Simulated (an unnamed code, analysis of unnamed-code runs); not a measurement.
# Migration in LaScO3 (Pnma): V_O hop (3.0 Å), charge +2, part 2 of 2

Wanted: path and barrier of a jump of O in LaScO3 (Pnma) at charge +2. The case: V_O hop (3.0 Å), in a cell of 40 host atoms with 1 O taken out.

unnamed code; plane-wave PAW DFT, PBE; nudged elastic band between two relaxed defect structures at fixed charge in a uniform background.

So far, barrier forward (eV): step 4 (nudged elastic band, charge +2) 1.03.

## Step 5: Single point at the top of the path, PBE

A single point at the top of the band gives the levels near the gap and the populations there.

This step: plane-wave PAW DFT, PBE; single point of a defect supercell on a structure of the PBE path.

qp2.top.probe/input.yaml reads:

```yaml
crystal:
  lattice:
    - [0.0, 8.14383348, 5.69789441]
    - [5.83496955, 0.0, 5.69789441]
    - [5.83496955, 8.14383348, 0.0]
  atoms:
    - { symbol: La, position: [0.15429356, 0.85529783, 0.10137886] }
    - { symbol: La, position: [0.67369508, 0.37483039, 0.58247681] }
[... 3 atom lines left out ...]
    - { symbol: La, position: [0.62329968, 0.88506903, 0.60650524] }
    - { symbol: La, position: [0.33945941, 0.64662736, 0.41770597] }
[... 2 atom lines left out ...]
    - { symbol: Sc, position: [0.77644176, 0.24103229, 0.23022789] }
    - { symbol: Sc, position: [0.23018123, 0.24516183, 0.7585519] }
[... 6 atom lines left out ...]
    - { symbol: O, position: [0.84316832, 0.08200517, 0.40701128] }
    - { symbol: O, position: [0.11762612, 0.30613223, 0.63203215] }
[... 4 atom lines left out ...]
    - { symbol: O, position: [0.17125161, 0.52498339, 0.77070128] }
[... 1 atom line left out ...]
    - { symbol: O, position: [0.0371602, 0.18185865, 0.02595395] }
    - { symbol: O, position: [0.5149004, 0.67959984, 0.52883624] }
[... 4 atom lines left out ...]
    - { symbol: O, position: [0.29737444, 0.96680508, 0.75721972] }
[... 1 atom line left out ...]
    - { symbol: O, position: [0.48464083, 0.21114495, 0.65961441] }
[... 4 atom lines left out ...]
    - { symbol: O, position: [0.99885056, 0.72014305, 0.5681775] }
total_charge: 2
basis:
  ecutwfc: 420
  xc_grid: 2
hamiltonian:
  xc: pbe
kpoints:
  mp_grid: { grid: [1, 1, 1] }
scf:
  occupations: { method: fixed }
  max_iter: 60
output:
  forces: true
  eigenvalues: true
  eigenstates: { localisation: true }
  populations: true
  write_density: true
  write_potential: true
  volumetric_format: npy
  elf: true
checkpoint:
  write: "../qp2.top.probe.run"
  compress: false
  write_wavefunctions: false
  write_every: 100000
```

Run with:

```bash
$ dft run input.yaml --threads 4 --pin off --max-ram 7536MiB --backend cpu --events-out ev --progress --plain --runs-dir out
```

It took 9.4 s on 4 threads of Arm Neoverse N1, shared host; peak memory 0.79 GiB.

Read from the output:

* free energy: -80238.7340 eV

From eigenstates.tsv, first k-point; energies on the run's zero. The participation number counts the atoms that a state is spread over, of 39; bands count from 0.

| spin | band | energy (eV) | occupation | participation | largest share on | share |
| --- | --- | --- | --- | --- | --- | --- |
| both | 150 | 9.385 | 2.00 | 20.9 | O36 | 0.07 |
| both | 151 | 9.411 | 2.00 | 13.9 | O28 | 0.15 |
| both | 152 | 9.460 | 2.00 | 15.6 | O27 | 0.16 |
| both | 153 | 9.510 | 2.00 | 17.0 | O37 | 0.14 |
| both | 154 | 9.615 | 2.00 | 18.6 | O37 | 0.12 |
| both | 155 | 9.674 | 2.00 | 14.9 | O18 | 0.16 |
| both | 156 | 13.204 | 0.00 | 13.6 | La7 | 0.15 |
| both | 157 | 13.645 | 0.00 | 20.5 | La7 | 0.09 |
| both | 158 | 13.761 | 0.00 | 21.0 | Sc10 | 0.11 |
| both | 159 | 13.866 | 0.00 | 20.1 | La7 | 0.11 |
| both | 160 | 13.932 | 0.00 | 15.4 | La7 | 0.18 |

Under PBE at the zone centre alone, the highest filled state is spread over 15 of 39 atoms, and the lowest empty one, 3.53 eV above it, is spread over 14 of 39 atoms.

Löwdin populations of the atoms near the centre, and their excess over far atoms of the same element, which can also hold differences between inequivalent host sites (the log counts sites from 0):

| atom | distance from the centre (Å) | electrons | excess |
| --- | --- | --- | --- |
| O34 | 0.46 | 6.603 | -0.040 |
| Sc11 | 1.64 | 9.878 | 0.088 |
| La2 | 2.39 | 10.040 | 0.054 |
| O24 | 2.56 | 6.657 | 0.014 |
| O32 | 2.74 | 6.631 | -0.011 |
| La6 | 2.90 | 9.990 | 0.003 |
| O18 | 3.06 | 6.625 | -0.018 |
| O26 | 3.23 | 6.599 | -0.044 |

Electrostatic potential energy in the ac plane at fractional y = 0.258, through the centre, with atoms of Sc and O within 0.45 Å of it. With pseudopotentials it is smooth inside the atoms' cores, unlike the true potential.

Values in eV, 13 rows by 16 columns, each cell a mean:
```
  7   5  11  10   9  11  13  11   3  13  11   4  -3   3  11  14
 12   6  -3   2  10  13  13  14  14  14  14   7 -13 -22  -4  10
 12   7 -19 -30 -12  10  14  14  12  11  13  12   5 -12 -13   4
  9   0  -1 -24 -31  -5   4  -1  10   5   3   9  12   9   4   6
 12 -11 -20   2  -5  -2   5 -20 -12   4 -11  -9   6  13  13  12
 14  13   1   6  12  10  12  11   2  10   1 -13  -5   9  14  14
 -8  11  12   8   7  10  12  13  14  14  12   7   4   8  12  -5
-26 -16  11   4 -10  -7   6  12  13  12  10  11  12  12  13   5
  7   0  11  10  -5 -21 -10   7  12  10   1  -8   2  12  14  13
  4   0   6  12  10   1  -5   4  11  13   3 -26 -30  -8  11  11
  4 -17 -22  -2  11  13  10   9  12  14  13  -1 -25 -28   0  11
 10  -1 -22 -20   2  12  -8 -10  11  14  14  13   7  -2   3   9
 -6   8   5  -3   1  10   4 -26 -15  13  12  11  11  12  12   7
```
Columns run along a (9.9 Å; values clipped at the 3rd and 97th percentile), rows up along c (10.0 Å). Atoms in or near the plane, at fractional coordinates: Sc at (0.78, 0.23), Sc at (0.23, 0.76), O at (0.12, 0.63), O at (0.03, 0.42), O at (0.48, 0.66), O at (0.47, 0.05).

Valence density in the ac plane at fractional y = 0.258, through the centre, with atoms of Sc and O within 0.45 Å of it. It is the smooth field of the valence electrons, not physical close to the nuclei.

Ten steps, logarithmic in the rise over the least value, from '_' (0.0 e/Å³) to '@' (7.0 e/Å³), each cell a mean:
```
++****==::............::--++##**==::::::--====--......--
--==++==--..____________..::--==--::..::==++++++--::....
..::--====--..______________..::::....::--++****++==::..
....::++####**--....__________________..::==++****++--::
::::::++%%@@@@##==::::::..______________..::==++**++==--
--==--==##@@@@@@##========::................::--======--
==++**++++##@@@@%%**++******==--------::........::------
--**%%%%##++**##%%**==**%%%%##======++==--::..__......::
::==##%%%%**========--==##%%%%**====++**++--::......__..
..::==**%%##++--::....::==**##**++==++****++--..........
::::::--++++++--::______..--==++==----++++++==::::------
**==::..::------::..______..::::::::::--======--::--++**
@@##++::::::------::..________..........::::::::::--++%%
@@@@%%++::::==++++==--..______________....::::....::==##
##%%%%**==::--++**++++--..________..........::......::==
==******==::::==++****++--..______..--====--::::......::
::--====--::..::==++**++==::..____..==##%%##++::........
::======--::....::--==++==--..__....--##@@@@%%**::......
--==++++==--......::------::........::++%%@@@@%%++::....
::==++****++--::::----==--::..__....::::++%%@@@@##==::..
::--++******++--::--++****==::......::----==**##**==----
==----++****++==----++##%%##++::....::----------======++
**++----==++++==--::==##@@@@%%++::....::----::::::--==**
####++--::------::..::==##@@@@##==::..::----::::..::--++
```
Columns run along a (9.9 Å), rows up along c (10.0 Å). Atoms in or near the plane, at fractional coordinates: Sc at (0.78, 0.23), Sc at (0.23, 0.76), O at (0.12, 0.63), O at (0.03, 0.42), O at (0.48, 0.66), O at (0.47, 0.05).

ELF in the ac plane at fractional y = 0.258, through the centre, with atoms of Sc and O within 0.45 Å of it. It is the smooth field of the valence electrons, not physical close to the nuclei.

Values, 13 rows by 16 columns, each cell a mean:
```
0.71 0.73 0.37 0.09 0.12 0.05 0.19 0.63 0.77 0.62 0.13 0.33 0.53 0.36 0.10 0.32
0.12 0.18 0.29 0.20 0.04 0.07 0.06 0.09 0.23 0.22 0.07 0.23 0.75 0.83 0.58 0.11
0.24 0.21 0.64 0.54 0.45 0.24 0.49 0.24 0.05 0.06 0.04 0.04 0.28 0.72 0.76 0.30
0.53 0.73 0.46 0.47 0.58 0.38 0.72 0.73 0.34 0.33 0.46 0.17 0.05 0.13 0.30 0.19
0.38 0.77 0.75 0.51 0.42 0.32 0.49 0.75 0.74 0.40 0.72 0.75 0.28 0.04 0.05 0.05
0.24 0.37 0.68 0.71 0.37 0.07 0.14 0.61 0.76 0.55 0.38 0.76 0.69 0.16 0.33 0.47
0.73 0.43 0.13 0.24 0.23 0.11 0.03 0.14 0.34 0.33 0.10 0.22 0.38 0.17 0.40 0.80
0.63 0.74 0.38 0.33 0.69 0.62 0.30 0.04 0.04 0.03 0.04 0.05 0.11 0.09 0.14 0.64
0.45 0.67 0.61 0.20 0.63 0.83 0.79 0.29 0.04 0.04 0.31 0.47 0.21 0.12 0.08 0.12
0.36 0.44 0.29 0.10 0.11 0.41 0.64 0.48 0.06 0.05 0.20 0.66 0.48 0.36 0.06 0.06
0.39 0.83 0.78 0.47 0.12 0.36 0.38 0.21 0.05 0.08 0.17 0.29 0.53 0.66 0.20 0.08
0.38 0.46 0.78 0.81 0.40 0.43 0.79 0.72 0.46 0.11 0.28 0.42 0.25 0.28 0.20 0.53
0.80 0.52 0.32 0.61 0.54 0.17 0.66 0.63 0.76 0.45 0.08 0.20 0.28 0.12 0.19 0.73
```
Columns run along a (9.9 Å), rows up along c (10.0 Å). Atoms in or near the plane, at fractional coordinates: Sc at (0.78, 0.23), Sc at (0.23, 0.76), O at (0.12, 0.63), O at (0.03, 0.42), O at (0.48, 0.66), O at (0.47, 0.05).

The distance between the highest filled and the lowest empty level goes from 3.26 eV at the start to 3.53 eV at the top.

## Step 6: Saddle search from image 2

A minimum-mode search from an image of the band needs no end points, and checks the top by another method.

This step: plane-wave PAW DFT, PBE; minimum-mode saddle search in a defect supercell, started from an image of the band.

qp2.saddle/input.yaml reads:

```yaml
crystal:
  lattice:
    - [0.0, 8.14383348, 5.69789441]
    - [5.83496955, 0.0, 5.69789441]
    - [5.83496955, 8.14383348, 0.0]
  atoms:
    - { symbol: La, position: [0.15145247, 0.85944575, 0.10289685] }
    - { symbol: La, position: [0.67379147, 0.37316709, 0.58106688] }
    - { symbol: La, position: [0.35412402, 0.15026442, 0.3703672] }
    - { symbol: La, position: [0.86332815, 0.64849199, 0.89160368] }
    - { symbol: La, position: [0.13193325, 0.35484621, 0.12018616] }
    - { symbol: La, position: [0.62643881, 0.88044425, 0.60295089] }
    - { symbol: La, position: [0.34414406, 0.63640731, 0.42206109] }
    - { symbol: La, position: [0.84742837, 0.15393296, 0.88015839] }
[... 27 atom lines left out ...]
    - { symbol: O, position: [0.23030858, 1.00589966, 0.2025681] }
    - { symbol: O, position: [0.73909864, 0.46966209, 0.73012547] }
    - { symbol: O, position: [0.47161922, 0.23624232, 0.04981213] }
    - { symbol: O, position: [1.00135034, 0.71705862, 0.56947157] }
total_charge: 2
basis:
  ecutwfc: 420
  xc_grid: 2
hamiltonian:
  xc: pbe
kpoints:
  mp_grid: { grid: [1, 1, 1] }
scf:
  occupations: { method: fixed }
  max_iter: 60
output:
  forces: true
saddle:
  mode_guess:
    - [-0.0403, 0.0244, -0.0213]
    - [0.0461, 0.0258, 0.0236]
[... 3 atom lines left out ...]
    - [0.1232, -0.0455, 0.0535]
    - [0.0776, -0.1169, 0.0455]
[... 2 atom lines left out ...]
    - [-0.0857, 0.0113, 0.0797]
    - [0.039, 0.0561, -0.0142]
[... 6 atom lines left out ...]
    - [0.0043, -0.0266, 0.064]
    - [-0.0563, 0.0115, 0.0817]
[... 4 atom lines left out ...]
    - [-0.012, -0.1064, 0.004]
[... 1 atom line left out ...]
    - [-0.0297, -0.0018, -0.0192]
    - [-0.0054, -0.0553, -0.0211]
[... 4 atom lines left out ...]
    - [-0.0067, -0.0819, -0.0633]
[... 1 atom line left out ...]
    - [0.2394, 0.7788, -0.3887]
[... 4 atom lines left out ...]
    - [0.0076, -0.0346, 0.0176]
  f_tol: 0.05
  max_steps: 30
  order_check: false
  dr2_threshold: 1.0e-08
```

It took 4.1 min on 4 threads; peak memory 0.79 GiB; 16 min of CPU time.

Numbers from this step:

```
free energy     : -80238.7341 eV
barrier forward : 1.031 eV
barrier of band : 1.031 eV
```

This gives 1.031 eV against the band's 1.031 eV: both methods end at the same energy.

## Step 7: What came out

```
barrier forward                         : 1.03 eV
barrier backward                        : 0.87 eV
end less start                          : 0.16 eV
hop length                              : 2.77 Å
band iterations, as the log counts them : 15
saddle search from image 2              : 1.03 eV
```

**Reading.** The top of the band lies 1.03 eV above the start and 0.87 eV above the end. With an assumed prefactor of 1e13 per second it gives one hop a second along this one path at about 400 K; whether such hops link up through the crystal wasn't checked. At the top O34 stands 1.95 Å from its nearest Sc, 0.15 Å closer than at the start. No image-charge correction is applied; it largely cancels along a path if the charge stays localised alike. Keep in mind: sampling at the zone centre alone can move energies of charged and open-shell states by tenths of an eV or more in cells of this size; periodic copies of the defect are only 8.2 Å apart; spin–orbit coupling, which can matter with heavy atoms, is left out.

[Logs are printed without paths, hosts, clocks, repeated set-up lines and the standing remarks that a program may print on its own settings, such as how far it seeks lower states.]

[Hosts, paths, dates, database ids (printed as entryN), source tags and the programs' standing remarks are cut or masked in the printed files.]
